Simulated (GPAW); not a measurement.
# MgCr2O4 (Fd-3m): the Cr L₃ absorption edge

Aim: the near-edge shape at the Cr L₃ edge of MgCr2O4 (Fd-3m), and what the core hole does to it.

Main program and level: GPAW 26.7.0; X-ray absorption from dipole matrix elements to empty bands, plane-wave PAW LDA+U.

This is a report of a sequence of runs, with most program output left out.

## Step 1: The structure

The structure is cubic, space group Fd-3m (No. 227). The conventional cell has a = 8.329 Å, b = 8.329 Å, c = 8.329 Å, α = 90.00°, β = 90.00°, γ = 90.00°. Nearest to Cr lie 6 O at 1.99 Å. Mg has 4 O at 1.97 Å nearest. Nearest to O lie 1 Mg at 1.97 Å and 3 Cr at 1.99 Å. Farther neighbours and most contacts between anions are not listed.

## Step 2: The field without a hole

The ground state comes first: it tells whether the system has a gap, which decides how the excited electron is treated.

scf.py

```python
import numpy as np
from ase import Atoms
from ase.parallel import parprint, paropen
from gpaw import GPAW, PW, FermiDirac, Mixer, MixerDif, setup_paths
from gpaw.test import gen
setup_paths.insert(0, '.')
gen('Cr', name='nch2p', xcname='LDA', corehole=(2, 1, 0), write_xml=True)
from gpaw.mpi import world
world.barrier()

atoms = Atoms('Cr4Mg2O8',
    cell=[[0, 4.1644, 4.1644],
     [4.1644, 0, 4.1644],
     [4.1644, 4.1644, 0]],
    scaled_positions=[[0.125, 0.625, 0.125],
     [0.125, 0.125, 0.625],
     [0.625, 0.125, 0.125],
     [0.125, 0.125, 0.125],
     [0.75, 0.75, 0.75],
     [0.5, 0.5, 0.5],
     [0.886285, 0.886285, 0.341145],
     [0.363715, 0.908855, 0.363715],
     [0.886285, 0.886285, 0.886285],
     [0.908855, 0.363715, 0.363715],
     [0.886285, 0.341145, 0.886285],
     [0.363715, 0.363715, 0.908855],
     [0.341145, 0.886285, 0.886285],
     [0.363715, 0.363715, 0.363715]],
    magmoms=[3.0, -3.0, 3.0, -3.0, 0.0, 0.0, 0.0, 0.0, 0.0, 0.0, 0.0, 0.0, 0.0, 0.0],
    pbc=True)
atoms.calc = calc = GPAW(legacy_gpaw=True, mode=PW(500), xc='LDA', setups={'Cr': ':d,3', 0: 'nch2p:d,3'},
    kpts={'size': (3, 3, 3), 'gamma': True}, occupations=FermiDirac(0.05),
    charge=0, mixer=MixerDif(0.05, 8, 50), maxiter=150,
    convergence={'density': 0.0001}, txt='scf.txt')
energy = atoms.get_potential_energy() + calc.get_reference_energy()
ef = calc.get_fermi_level()
out = dict(energy=energy, fermi=ef, forces=atoms.get_forces().tolist(), magmoms=atoms.get_magnetic_moments().tolist())
parprint(f'all-electron energy {energy:.4f} eV, Fermi level {ef:.4f} eV')
ev = np.array([[calc.get_eigenvalues(k, s) for k in range(len(calc.get_ibz_k_points()))] for s in range(calc.get_number_of_spins())])
out['homo'], out['lumo'], out['counts'] = ev[ev < ef].max(), ev[ev > ef].min(), sorted(set((ev < ef).sum((0, 2)).tolist()))
out['filled'] = (ev[:, 0] < ef).sum(1).tolist()
import json
with paropen('out.json', 'w') as f:
    json.dump(out, f)
```

Run with:

```bash
OMP_NUM_THREADS=1 mpirun -n 4 gpaw python scf.py
```

It took 74 s on 4 MPI ranks of Arm Neoverse V2, shared host; peak memory 0.32 GiB.

The mesh shows a gap of 3.49 eV, so the hole is first treated in a charged cell, without the excited electron.

Site moments (μB): 2.80, -2.80, 2.80, -2.80, 0.00, 0.00, 0.00, 0.00, 0.00, 0.00, 0.00, 0.00, 0.00, 0.00.

## Step 3: Spectrum without a core hole, Cr atom 1

Without a hole the spectrum is the empty density of states of the right symmetry on the absorber, weighted by matrix elements. It needs only the small cell and serves as the baseline. The data set with a hole of occupation 0 only carries the core orbital.

The absorber has 6 O at 1.99 Å (octahedral, site symmetry -3m).

xas.py

```python
import numpy as np
from ase import Atoms
from ase.parallel import parprint, paropen
from gpaw import GPAW, PW, FermiDirac, Mixer, MixerDif, setup_paths
from gpaw.test import gen
setup_paths.insert(0, '.')
gen('Cr', name='nch2p', xcname='LDA', corehole=(2, 1, 0), write_xml=True)
from gpaw.mpi import world
world.barrier()

atoms = Atoms('Cr4Mg2O8',
    cell=[[0, 4.1644, 4.1644],
     [4.1644, 0, 4.1644],
     [4.1644, 4.1644, 0]],
    scaled_positions=[[0.125, 0.625, 0.125],
     [0.125, 0.125, 0.625],
     [0.625, 0.125, 0.125],
     [0.125, 0.125, 0.125],
     [0.75, 0.75, 0.75],
     [0.5, 0.5, 0.5],
     [0.886285, 0.886285, 0.341145],
     [0.363715, 0.908855, 0.363715],
     [0.886285, 0.886285, 0.886285],
     [0.908855, 0.363715, 0.363715],
     [0.886285, 0.341145, 0.886285],
     [0.363715, 0.363715, 0.908855],
     [0.341145, 0.886285, 0.886285],
     [0.363715, 0.363715, 0.363715]],
    magmoms=[3.0, -3.0, 3.0, -3.0, 0.0, 0.0, 0.0, 0.0, 0.0, 0.0, 0.0, 0.0, 0.0, 0.0],
    pbc=True)
atoms.calc = calc = GPAW(legacy_gpaw=True, mode=PW(500), xc='LDA', setups={'Cr': ':d,3', 0: 'nch2p:d,3'},
    kpts={'size': (3, 3, 3), 'gamma': True}, occupations=FermiDirac(0.02),
    charge=0, mixer=MixerDif(0.05, 8, 50), maxiter=150,
    convergence={'density': 0.0001}, txt='scf.txt')
energy = atoms.get_potential_energy() + calc.get_reference_energy()
ef = calc.get_fermi_level()
out = dict(energy=energy, fermi=ef, forces=atoms.get_forces().tolist(), magmoms=atoms.get_magnetic_moments().tolist())
parprint(f'all-electron energy {energy:.4f} eV, Fermi level {ef:.4f} eV')
ev = np.array([[calc.get_eigenvalues(k, s) for k in range(len(calc.get_ibz_k_points()))] for s in range(calc.get_number_of_spins())])
out['homo'], out['lumo'], out['counts'] = ev[ev < ef].max(), ev[ev > ef].min(), sorted(set((ev < ef).sum((0, 2)).tolist()))
out['filled'] = (ev[:, 0] < ef).sum(1).tolist()

from ase.units import Ha
from gpaw.xas import dipole_matrix_elements
nb = int(calc.get_number_of_electrons() / 2) + 109
top, nb = nb, nb + 8 + nb // 12
nscf = calc.fixed_density(kpts={'size': (3, 3, 3), 'gamma': True}, nbands=nb,
    convergence={'bands': top, 'eigenstates': 1e-5}, maxiter=60, txt='nscf.txt')
cell = atoms.cell.array
ops = [cell.T @ U.T @ np.linalg.inv(cell.T) for U in nscf.wfs.kd.symmetry.op_scc]
filled = [46, 46]  # bands filled in the ground state, by spin
E = np.arange(-25, 34, 0.1)
fwhm = np.interp(E, [4, 25], [0.9, 3.5])
Y, X, zero, highest = 0, 0, 1e9, 1e9
for spin in range(nscf.get_number_of_spins()):
    wfs = nscf.wfs
    A = dipole_matrix_elements(wfs.setups[0])
    eps = np.zeros((wfs.kd.nibzkpts, nb))
    d = np.zeros((3, A.shape[1], wfs.kd.nibzkpts, nb), complex)
    for kpt in wfs.kpt_u:
        if kpt.s == spin and 0 in kpt.P_ani:
            eps[kpt.k] = kpt.eps_n * Ha
            d[:, :, kpt.k] = (kpt.weight * wfs.nspins / 2) ** 0.5 * np.inner(A, kpt.P_ani[0])
    world.sum(eps)
    world.sum(d)
    T = np.einsum('amkn,bmkn->abkn', d, d.conj()).real
    T = sum(np.einsum('ai,ijkn,bj->abkn', R, T, R) for R in ops) / len(ops)
    empty = np.ones_like(eps, bool) & (np.arange(nb) >= filled[spin])
    zero, highest = min(zero, eps[empty].min()), min(highest, eps[:, top - 1].min())
    lines = [(eps, T, empty)] if spin == 0 else lines + [(eps, T, empty)]
for eps, T, empty in lines:
    f = np.einsum('aakn->akn', T).reshape(3, -1)
    x = eps.ravel() - zero
    w = np.interp(x, E, fwhm) / 2.35482
    g = np.exp(-0.5 * ((E[:, None] - x) / w) ** 2) / (w * (2 * np.pi) ** 0.5)
    Y = Y + (f * empty.ravel()) @ g.T
    X = X + (f * ~empty.ravel()) @ g.T
out.update(E=E.round(2).tolist(), xas=Y.tolist(), xes=X.tolist(), zero=zero, valid=highest - zero, nk=len(eps), nb=nb)
for i in range(0, len(E), 10):
    parprint(f'{E[i]:7.2f}', *(f'{v:10.3e}' for v in Y[:, i]))
import json
with paropen('out.json', 'w') as f:
    json.dump(out, f)
```

Run with:

```bash
OMP_NUM_THREADS=1 mpirun -n 4 gpaw python xas.py
```

The job ended after 2.5 min (4 MPI ranks; peak memory 0.45 GiB; 9.8 min of CPU time).

The Cr L₃ spectrum, Cr atom 1, no core hole (energy from the lowest empty level; intensity scaled to a mean of 1 over the first 20 eV):

| E (eV) | intensity |
| --- | --- |
| -2.0 | 0.00 |
| -1.4 | 0.00 |
| -0.8 | 0.06 |
| -0.2 | 1.18 |
| 0.4 | 4.10 |
| 1.0 | 5.01 |
| 1.6 | 6.44 |
| 2.2 | 4.98 |
| 2.8 | 3.92 |
| 3.4 | 1.19 |
| 4.0 | 0.41 |
| 4.6 | 0.49 |
| 5.2 | 0.37 |
| 5.8 | 0.12 |
| 6.4 | 0.06 |
| 7.0 | 0.10 |
| 7.6 | 0.12 |
| 8.2 | 0.13 |
| 8.8 | 0.21 |
| 9.4 | 0.31 |
| 10.0 | 0.38 |
| 10.6 | 0.37 |
| 11.2 | 0.32 |
| 11.8 | 0.30 |
| 12.4 | 0.32 |
| 13.0 | 0.33 |
| 13.6 | 0.31 |
| 14.2 | 0.27 |
| 14.8 | 0.23 |
| 15.4 | 0.20 |
| 16.0 | 0.19 |
| 16.6 | 0.21 |
| 17.2 | 0.24 |
| 17.8 | 0.29 |
| 18.4 | 0.34 |
| 19.0 | 0.38 |
| 19.6 | 0.42 |
| 20.2 | 0.44 |
| 20.8 | 0.45 |
| 21.4 | 0.44 |
| 22.0 | 0.42 |
| 22.6 | 0.39 |
| 23.2 | 0.35 |
| 23.8 | 0.32 |
| 24.4 | 0.29 |
| 25.0 | 0.26 |
| 25.6 | 0.24 |
| 26.2 | 0.22 |
| 26.8 | 0.20 |
| 27.4 | 0.20 |
| 28.0 | 0.21 |
| 28.6 | 0.23 |
| 29.2 | 0.27 |
| 29.8 | 0.32 |

Main maxima below 29 eV (height): 1.7 eV (6.50), 10.2 eV (0.39) and 20.8 eV (0.45). At an L edge the dipole rule selects empty d (and weakly s) states on the absorber, and the strong line at the onset measures the empty part of its d band. 2p–3d multiplets, which reshape such L edges, aren't in a one-electron spectrum.

The same matrix elements for filled bands give the Cr L₃ emission of Cr atom 1 (ground-state approximation; energy from the lowest empty level, largest value 1):

| E (eV) | emission |
| --- | --- |
| -24.00 | 0.00 |
| -23.25 | 0.00 |
| -22.50 | 0.00 |
| -21.75 | 0.00 |
| -21.00 | 0.00 |
| -20.25 | 0.01 |
| -19.50 | 0.00 |
| -18.75 | 0.00 |
| -18.00 | 0.00 |
| -17.25 | 0.00 |
| -16.50 | 0.00 |
| -15.75 | 0.00 |
| -15.00 | 0.00 |
| -14.25 | 0.00 |
| -13.50 | 0.00 |
| -12.75 | 0.00 |
| -12.00 | 0.00 |
| -11.25 | 0.00 |
| -10.50 | 0.00 |
| -9.75 | 0.02 |
| -9.00 | 0.10 |
| -8.25 | 0.19 |
| -7.50 | 0.21 |
| -6.75 | 0.29 |
| -6.00 | 0.27 |
| -5.25 | 0.19 |
| -4.50 | 0.77 |
| -3.75 | 0.74 |
| -3.00 | 0.06 |
| -2.25 | 0.00 |
| -1.50 | 0.00 |
| -0.75 | 0.00 |
| 0.00 | 0.00 |
| 0.75 | 0.00 |
| 1.50 | 0.00 |
| 2.25 | 0.00 |
| 3.00 | 0.00 |

Emission maxima: -6.4 eV (0.32) and -4.2 eV (1.00).

## Step 4: Reference energy of the cell

The photon energy needs a difference of total energies, so the cell and mesh of the coming hole run are first run without a hole.

scf.py: that of step 2 with these lines changed.

```diff
@@ -31,3 +31,3 @@
 atoms.calc = calc = GPAW(legacy_gpaw=True, mode=PW(500), xc='LDA', setups={'Cr': ':d,3', 0: 'nch2p:d,3'},
-    kpts={'size': (3, 3, 3), 'gamma': True}, occupations=FermiDirac(0.05),
+    kpts={'size': (3, 3, 3), 'gamma': True}, occupations=FermiDirac(0.02),
     charge=0, mixer=MixerDif(0.05, 8, 50), maxiter=150,
```

Run with:

```bash
OMP_NUM_THREADS=1 mpirun -n 4 gpaw python scf.py
```

Wall time 74 s (4 MPI ranks); peak memory 0.31 GiB; 4.9 min of CPU time.

Reference energy: -141301.817 eV with the cores included.

## Step 5: Spectrum with FCH, Cr atom 1

The holes are 5.9 Å apart. In GPAW the data set carries the hole's charge, so charge=0 means a charged cell and charge=-1 a neutral one. The excited electron is left out and a uniform background balances the charge. After the field has converged, empty bands are computed with the density fixed and the dipole matrix elements are summed.

xas.py: that of step 3 with these lines changed.

```diff
@@ -6,3 +6,3 @@
 setup_paths.insert(0, '.')
-gen('Cr', name='nch2p', xcname='LDA', corehole=(2, 1, 0), write_xml=True)
+gen('Cr', name='fch2p', xcname='LDA', corehole=(2, 1, 1), write_xml=True)
 from gpaw.mpi import world
@@ -30,3 +30,3 @@
     pbc=True)
-atoms.calc = calc = GPAW(legacy_gpaw=True, mode=PW(500), xc='LDA', setups={'Cr': ':d,3', 0: 'nch2p:d,3'},
+atoms.calc = calc = GPAW(legacy_gpaw=True, mode=PW(500), xc='LDA', setups={'Cr': ':d,3', 0: 'fch2p:d,3'},
     kpts={'size': (3, 3, 3), 'gamma': True}, occupations=FermiDirac(0.02),
@@ -51,3 +51,3 @@
 filled = [46, 46]  # bands filled in the ground state, by spin
-E = np.arange(-25, 34, 0.1)
+E = np.arange(-6, 34, 0.1)
 fwhm = np.interp(E, [4, 25], [0.9, 3.5])
```

Run with:

```bash
OMP_NUM_THREADS=1 mpirun -n 4 gpaw python xas.py
```

Run time: 2.8 min. Hardware: 4 MPI ranks; peak memory 0.45 GiB.

The Cr L₃ spectrum, Cr atom 1, full core hole (charged cell) (energy from the lowest empty level; intensity scaled to a mean of 1 over the first 20 eV):

| E (eV) | intensity |
| --- | --- |
| -2.0 | 0.00 |
| -1.5 | 0.00 |
| -1.0 | 0.03 |
| -0.5 | 0.52 |
| 0.0 | 2.48 |
| 0.5 | 5.40 |
| 1.0 | 9.44 |
| 1.5 | 8.09 |
| 2.0 | 5.61 |
| 2.5 | 3.35 |
| 3.0 | 0.68 |
| 3.5 | 0.18 |
| 4.0 | 0.21 |
| 4.5 | 0.16 |
| 5.0 | 0.06 |
| 5.5 | 0.03 |
| 6.0 | 0.04 |
| 6.5 | 0.07 |
| 7.0 | 0.09 |
| 7.5 | 0.08 |
| 8.0 | 0.06 |
| 8.5 | 0.04 |
| 9.0 | 0.04 |
| 9.5 | 0.06 |
| 10.0 | 0.08 |
| 10.5 | 0.10 |
| 11.0 | 0.13 |
| 11.5 | 0.19 |
| 12.0 | 0.27 |
| 12.5 | 0.34 |
| 13.0 | 0.37 |
| 13.5 | 0.35 |
| 14.0 | 0.32 |
| 14.5 | 0.30 |
| 15.0 | 0.29 |
| 15.5 | 0.28 |
| 16.0 | 0.27 |
| 16.5 | 0.25 |
| 17.0 | 0.22 |
| 17.5 | 0.21 |
| 18.0 | 0.19 |
| 18.5 | 0.19 |
| 19.0 | 0.21 |
| 19.5 | 0.23 |
| 20.0 | 0.27 |
| 20.5 | 0.31 |
| 21.0 | 0.34 |
| 21.5 | 0.37 |
| 22.0 | 0.39 |
| 22.5 | 0.40 |
| 23.0 | 0.41 |
| 23.5 | 0.40 |
| 24.0 | 0.39 |
| 24.5 | 0.37 |
| 25.0 | 0.35 |
| 25.5 | 0.33 |
| 26.0 | 0.31 |
| 26.5 | 0.29 |
| 27.0 | 0.28 |
| 27.5 | 0.27 |
| 28.0 | 0.26 |
| 28.5 | 0.25 |
| 29.0 | 0.24 |
| 29.5 | 0.23 |
| 30.0 | 0.23 |
| 30.5 | 0.24 |
| 31.0 | 0.27 |
| 31.5 | 0.31 |
| 32.0 | 0.36 |

Main maxima below 30 eV (height): 1.2 eV (9.83). 

The hole costs E(hole) − E(ground) = 570.79 eV, and the lowest empty level of the hole cell on the spectrum's mesh lies at 5.78 eV, which puts the zero at 576.57 eV. With the free-atom term of -3.23 eV for this edge, the photon energy is 573.34 eV.

## Step 6: Excitation energy, Cr atom 1

With the excited electron kept in the cell the system stays neutral, and the energy difference is an excitation energy by itself. In a small cell that electron takes up a good share of the lowest empty band, or all of one, which shifts the value from the true onset.

Changed against the first core-hole run: core hole to XCH, with the smearing that suits a partly filled band.

scf.py: that of step 4 with these lines changed.

```diff
@@ -6,3 +6,3 @@
 setup_paths.insert(0, '.')
-gen('Cr', name='nch2p', xcname='LDA', corehole=(2, 1, 0), write_xml=True)
+gen('Cr', name='fch2p', xcname='LDA', corehole=(2, 1, 1), write_xml=True)
 from gpaw.mpi import world
@@ -30,5 +30,5 @@
     pbc=True)
-atoms.calc = calc = GPAW(legacy_gpaw=True, mode=PW(500), xc='LDA', setups={'Cr': ':d,3', 0: 'nch2p:d,3'},
-    kpts={'size': (3, 3, 3), 'gamma': True}, occupations=FermiDirac(0.02),
-    charge=0, mixer=MixerDif(0.05, 8, 50), maxiter=150,
+atoms.calc = calc = GPAW(legacy_gpaw=True, mode=PW(500), xc='LDA', setups={'Cr': ':d,3', 0: 'fch2p:d,3'},
+    kpts={'size': (3, 3, 3), 'gamma': True}, occupations=FermiDirac(0.04),
+    charge=-1, mixer=MixerDif(0.05, 8, 50), maxiter=150,
     convergence={'density': 0.0001}, txt='scf.txt')
```

Run with:

```bash
OMP_NUM_THREADS=1 mpirun -n 4 gpaw python scf.py
```

Wall time 78 s (4 MPI ranks); peak memory 0.34 GiB.

The total-energy difference is 577.02 eV. With the free-atom term of -3.23 eV for this edge, the photon energy is 573.79 eV.

## Step 7: Spectrum with HCH, Cr atom 1

The holes are 5.9 Å apart. The data set carries half a charge, which charge=0 leaves uncompensated but for the background. Half a hole is Slater's transition state, a compromise that weakens the attraction. After the field has converged, empty bands are computed with the density fixed and the dipole matrix elements are summed.

Changed against the first core-hole run: core hole from full to half.

xas.py: that of step 5 with these lines changed.

```diff
@@ -6,3 +6,3 @@
 setup_paths.insert(0, '.')
-gen('Cr', name='fch2p', xcname='LDA', corehole=(2, 1, 1), write_xml=True)
+gen('Cr', name='hch2p', xcname='LDA', corehole=(2, 1, 0.5), write_xml=True)
 from gpaw.mpi import world
@@ -30,3 +30,3 @@
     pbc=True)
-atoms.calc = calc = GPAW(legacy_gpaw=True, mode=PW(500), xc='LDA', setups={'Cr': ':d,3', 0: 'fch2p:d,3'},
+atoms.calc = calc = GPAW(legacy_gpaw=True, mode=PW(500), xc='LDA', setups={'Cr': ':d,3', 0: 'hch2p:d,3'},
     kpts={'size': (3, 3, 3), 'gamma': True}, occupations=FermiDirac(0.02),
```

Run with:

```bash
OMP_NUM_THREADS=1 mpirun -n 4 gpaw python xas.py
```

The job ended after 2.4 min (4 MPI ranks; peak memory 0.45 GiB).

| E (eV) | first run | this run |
| --- | --- | --- |
| -2.0 | 0.00 | 0.00 |
| -1.0 | 0.03 | 0.03 |
| 0.0 | 2.48 | 2.69 |
| 1.0 | 9.44 | 7.03 |
| 2.0 | 5.61 | 5.42 |
| 3.0 | 0.68 | 1.80 |
| 4.0 | 0.21 | 0.13 |
| 5.0 | 0.06 | 0.07 |
| 6.0 | 0.04 | 0.14 |
| 7.0 | 0.09 | 0.08 |
| 8.0 | 0.06 | 0.05 |
| 9.0 | 0.04 | 0.10 |
| 10.0 | 0.08 | 0.15 |
| 11.0 | 0.13 | 0.31 |
| 12.0 | 0.27 | 0.39 |
| 13.0 | 0.37 | 0.35 |
| 14.0 | 0.32 | 0.37 |
| 15.0 | 0.29 | 0.32 |
| 16.0 | 0.27 | 0.24 |
| 17.0 | 0.22 | 0.19 |
| 18.0 | 0.19 | 0.21 |
| 19.0 | 0.21 | 0.27 |
| 20.0 | 0.27 | 0.35 |
| 21.0 | 0.34 | 0.41 |
| 22.0 | 0.39 | 0.42 |
| 23.0 | 0.41 | 0.40 |
| 24.0 | 0.39 | 0.36 |
| 25.0 | 0.35 | 0.31 |
| 26.0 | 0.31 | 0.27 |
| 27.0 | 0.28 | 0.24 |
| 28.0 | 0.26 | 0.21 |
| 29.0 | 0.24 | 0.21 |
| 30.0 | 0.23 | 0.24 |
| 31.0 | 0.27 | 0.33 |

Against the first run the r.m.s. difference is 20 %. The highest intensity below 24 eV goes from 1.2 eV (9.83) to 1.3 eV (7.96).

## Step 8: What the core hole does

Both curves are counted from their own zero, so only the shift of weight within the empty states shows.

| E (eV) | no hole | FCH |
| --- | --- | --- |
| -2.0 | 0.00 | 0.00 |
| -1.0 | 0.01 | 0.03 |
| 0.0 | 2.09 | 2.48 |
| 1.0 | 5.01 | 9.44 |
| 2.0 | 5.77 | 5.61 |
| 3.0 | 3.12 | 0.68 |
| 4.0 | 0.41 | 0.21 |
| 5.0 | 0.45 | 0.06 |
| 6.0 | 0.08 | 0.04 |
| 7.0 | 0.10 | 0.09 |
| 8.0 | 0.12 | 0.06 |
| 9.0 | 0.24 | 0.04 |
| 10.0 | 0.38 | 0.08 |
| 11.0 | 0.33 | 0.13 |
| 12.0 | 0.31 | 0.27 |
| 13.0 | 0.33 | 0.37 |
| 14.0 | 0.28 | 0.32 |
| 15.0 | 0.22 | 0.29 |
| 16.0 | 0.19 | 0.27 |
| 17.0 | 0.23 | 0.22 |
| 18.0 | 0.30 | 0.19 |
| 19.0 | 0.38 | 0.21 |
| 20.0 | 0.44 | 0.27 |
| 21.0 | 0.45 | 0.34 |
| 22.0 | 0.42 | 0.39 |
| 23.0 | 0.36 | 0.41 |
| 24.0 | 0.31 | 0.39 |
| 25.0 | 0.26 | 0.35 |
| 26.0 | 0.22 | 0.31 |
| 27.0 | 0.20 | 0.28 |
| 28.0 | 0.21 | 0.26 |
| 29.0 | 0.26 | 0.24 |
| 30.0 | 0.34 | 0.23 |

With each curve scaled to its own mean, the area from −2 to 6 eV with the hole is 18.1 against 17.0, and the centre of weight from −1 to 20 eV moves by -0.9 eV; the shape changes all the same, by 46 % r.m.s.

## Step 9: What came out

| Property | Result |
| --- | --- |
| absorber and edge | Cr L₃, atom 1 of the ground-state input (counted from 1) |
| surroundings | 6 O at 1.99 Å (octahedral, site symmetry -3m) |
| highest intensity below 24 eV | 1.2 eV above the zero, height 9.83 |
| photon energy of the zero, with the added terms | 573.3 eV (raw 576.6 eV; uncertain by a few eV) |

The Cr L₃ edge of atom 1, with 6 O at 1.99 Å (octahedral, site symmetry -3m), has its highest intensity of the first 24 eV at 1.2 eV above the zero, near 575 eV in photon energy (uncertain by a few eV), 9.8 times the mean level of the first 20 eV (Gaussian full width 0.9 eV up to 4 eV, rising linearly to 3.5 eV at 25 eV). With each curve scaled to its own mean, the area from −2 to 6 eV with the hole is 18.1 against 17.0, and the centre of weight from −1 to 20 eV moves by -0.9 eV; the shape changes all the same, by 46 % r.m.s. The neutral-cell energy lies +0.5 eV from the charged-cell zero, a gap made of the charged-cell error and of where the added electron settles. Changing the core hole from full to half alters the shape by 20 % r.m.s., a modest effect on the whole. The hole lies in one spin channel, while the script sums the empty states of both and takes the lower zero; where the two channels are split, this blurs and shifts the curve. One-electron theory leaves out the 2p–3d multiplets that shape measured L edges of 3d elements, and the L₂ edge isn't added. The spins start antiferromagnetically in a simple order, which needn't be the measured one; gap and edge can depend on it. The holes are only 5.9 Å apart, so the shape is probably not converged with cell size; no larger cell was run here. The mesh is coarse (0.44 Å⁻¹ between points), so small maxima may be mesh ripples. The structure is a published determination, not relaxed.

[Logs are printed without paths, hosts, clocks, repeated set-up lines and the standing remarks that a program may print on its own settings, such as how far it seeks lower states.]

[Hosts, paths, dates, database ids (printed as entryN), source tags and the programs' standing remarks are cut or masked in the printed files.]

[Lists of maxima count a maximum above −3 eV only where it reaches 4 % of the highest in the window and stands out from its surroundings by 2 % of it (1.5 % where it reaches 55 %); shoulders and weaker maxima are passed over, and of the rest the first, up to two pre-edge ones and the few strongest are named.]
